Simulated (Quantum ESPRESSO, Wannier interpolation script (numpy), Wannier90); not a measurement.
# Strain and the Hall conductivities of HfN, part 2 of 2

Aim: follow the Hall conductivities of HfN as the cell is strained.

Quantum ESPRESSO and Wannier90; PBE, plane waves, spinors with spin–orbit coupling; Wannier interpolation.

So far. Step 2 (SCF on spinors, Quantum ESPRESSO): The run, held to time reversal, converged; its Fermi energy lies at 18.84 eV on this program's zero. Step 7 (The state with spin–orbit coupling, Quantum ESPRESSO): The run, held to time reversal, converged; its Fermi energy lies at 18.85 eV on this program's zero.

The database entry behind the starting cell differs from later determinations by our own check (about 0.3 % short), so it need not match the best structure at ambient conditions.

## Step 8: Wannier90

Level of this step: PBE plane-wave DFT on spinors with spin-orbit coupling, PseudoDojo norm-conserving fully relativistic potentials; Wannier functions (Wannier90).

Wannier90 is run for this member, with up to 200 localisation steps.

File w.win:

```
num_wann = 20
num_bands = 32
exclude_bands = 1-8
dis_win_max = 42.01
dis_froz_max = 21.85
dis_num_iter = 200
dis_conv_tol = 1e-7
dis_mix_ratio = 0.8
num_iter = 200
conv_tol = 1e-6
conv_window = 4
num_print_cycles = 50
guiding_centres = true
spinors = true
spn_formatted = true
write_u_matrices = true
begin projections
f=0.000000,0.000000,0.000000:s;d
f=0.500000,0.500000,0.500000:s;p
end projections
begin unit_cell_cart
ang
 0.00000000 2.26736531 2.23344000
 2.26736531 0.00000000 2.23344000
 2.26736531 2.26736531 0.00000000
end unit_cell_cart
begin atoms_frac
Hf 0.00000000 0.00000000 0.00000000
N 0.50000000 0.50000000 0.50000000
end atoms_frac
mp_grid = 5 5 5
begin kpoints
 0.0000000000 0.0000000000 0.0000000000
 0.0000000000 0.0000000000 0.2000000000
 0.0000000000 0.0000000000 0.4000000000
 ... (the rest of the uniform mesh)
end kpoints
```

Command:

```bash
> OMP_NUM_THREADS=1 mpirun -n 4 wannier90.x w > wannier90.out
```

The program printed:

```text
[excerpt: banners, tables of k-points and intermediate centres left out]
                                    SYSTEM
                                    ------
                              Lattice Vectors (Ang)
                    a_1     0.000000   2.267365   2.233440
                    a_2     2.267365   0.000000   2.233440
                    a_3     2.267365   2.267365   0.000000
                   Unit Cell Volume:      22.96399  (Ang^3)
                        Reciprocal-Space Vectors (Ang^-1)
                    b_1    -1.385570   1.385570   1.406616
[...]
 All done: wannier90 exiting
```

Numbers from this step:

```
gauge-invariant spread : 22.55 Å²
diagonal spread        : 0.001210 Å²
off-diagonal spread    : 3.716 Å²
total spread           : 26.26 Å²
```

Interpolated by postw90 (geninterp) along a path through the zone, the model misses the run's bands near the Fermi energy by 68 meV r.m.s. (234 meV at most).

## Step 9: Sums over the zone

The same sums are made on Wannier90's model.

File berry.in:

```
seed = w
model = wannier90
reduce_mesh = true
fermi_energy = 18.84844
temperature = 300
threads = 4
electrons = 9
meshes = 30 30 30  65 65 65  95 95 95
outer_window = 1.12 42.01
frozen_window = 1.12 21.85
broadening = 0.1
```

Command:

```bash
> python berry.py berry.in
```

The program printed:

```text
Wannier interpolation of Berry-phase quantities

 bands 32, functions 20, k-points 125 (5 5 5), neighbours 12
 states in the outer window: 22 to 30; frozen: 10 to 20
 subspace: Omega_I = 22.5455 A^2 [...]; least singular value of the projections 2.11e-01; [...]; share on the trial orbitals 0.9747
 total spread 26.2622 A^2
   n      centre (A)                     spread (A^2)
   1    0.0000    0.0000    0.0000     2.4261
   2    0.0000    0.0000    0.0000     2.4261
   3    0.0000    0.0000    0.0000     1.1153
   4    0.0000    0.0000    0.0000     1.1153
   5    0.0000    0.0000    0.0000     1.7563
   6    0.0000    0.0000    0.0000     1.7563
[...]
sums are averaged over 32 operations of the point group (16 with time reversal)
 Fermi level of the model for 9 electrons at 300 K: 18.8399 eV (-8 meV from the typed one)
 model ready after 3 s

 anomalous Hall conductivity at the Fermi level (S/cm)
   mesh            T = 0: yz          zx          xy    |  T: yz          zx          xy       seconds   points summed
   30   30   30          0.0         0.0         0.0  |         0.0         0.0         0.0       4.1     27000
   65   65   65          0.0         0.0         0.0  |         0.0         0.0         0.0       3.7     24500
   95   95   95          0.0         0.0         0.0  |         0.0         0.0         0.0      10.1     68750
 mesh 30 30 30: spin Hall z:xy x:yz y:zx     -92.9    -188.9    -192.3; orbital     212.4     530.4     855.7; Nernst   0.000   0.000   0.000
 mesh 65 65 65: spin Hall z:xy x:yz y:zx    -100.0    -199.0    -200.5; orbital     215.2     536.1     866.5; Nernst   0.000   0.000   0.000
 mesh 95 95 95: spin Hall z:xy x:yz y:zx     -95.2    -193.7    -196.1; orbital     212.7     533.6     862.2; Nernst   0.000   0.000   0.000
 largest part removed by the averaging on the shifted mesh 30 30 30 (noise of model and mesh): ahc 0, shc 8, ohc 56

 at the Fermi level, T = 300 K: states below 9.000, density of states 0.596 /eV a cell
[...]
plasma energies xx yy zz (eV):    9.227    9.227    9.114
[...]
spin Hall conductivity ((hbar/e) S/cm); rows current, columns field
   x         0.0        0.0        0.0
             0.0        0.0     -193.7
             0.0      196.1        0.0
   y         0.0        0.0      193.7
             0.0        0.0        0.0
          -196.1        0.0        0.0
   z         0.0      -95.2        0.0
            95.2        0.0        0.0
             0.0        0.0        0.0
 orbital (atom-centred) Hall conductivity ((hbar/e) S/cm); rows current, columns field
   x         0.0        0.0        0.0
             0.0        0.0      533.6
             0.0     -862.2        0.0
   y         0.0        0.0     -533.6
             0.0        0.0        0.0
           862.2        0.0        0.0
   z         0.0      212.7        0.0
          -212.7        0.0        0.0
             0.0        0.0        0.0
[...]
done after 21 s
```

The job ended after 21 s (4 threads; peak memory 0.23 GiB; 80 s of CPU time).

The model misses the run's bands near the Fermi energy by more than 50 meV r.m.s. or 400 meV, so its sums are not taken as properties.

Numbers from this step:

| Quantity | Value |
| --- | --- |
| least singular value of the projections | 0.2108 |
| miss along the path near the Fermi energy, r.m.s. | 0.0678 eV |
| miss along the path near the Fermi energy, largest | 0.2341 eV |

## Step 10: What came out

| Property | Result |
| --- | --- |
| comparison | none obtained |

Fewer than two runs gave values that stand (unstrained: the model missed its limits, axial strain -0.010: the model missed its limits, axial strain +0.010: the model missed its limits and axial strain +0.020: the model missed its limits), so the series gives no comparison.

[Logs and program files are shortened in this print: banners, set-up blocks, solver, clock and traceback lines can be left out without a mark of their own.]

[Logs are printed without paths, hosts, clocks, repeated set-up lines and the standing remarks that a program may print on its own settings, such as how far it seeks lower states.]

[Hosts, paths, dates, database ids (printed as entryN), source tags and the programs' standing remarks are cut or masked in the printed files.]

[Where a cell is said to come from a database of computed structures, the database is the Materials Project.]

[Lattice constants of own cells that a recipe calls measured were typed without a cited source.]

[This study's Quantum ESPRESSO runs used version 7.5.]
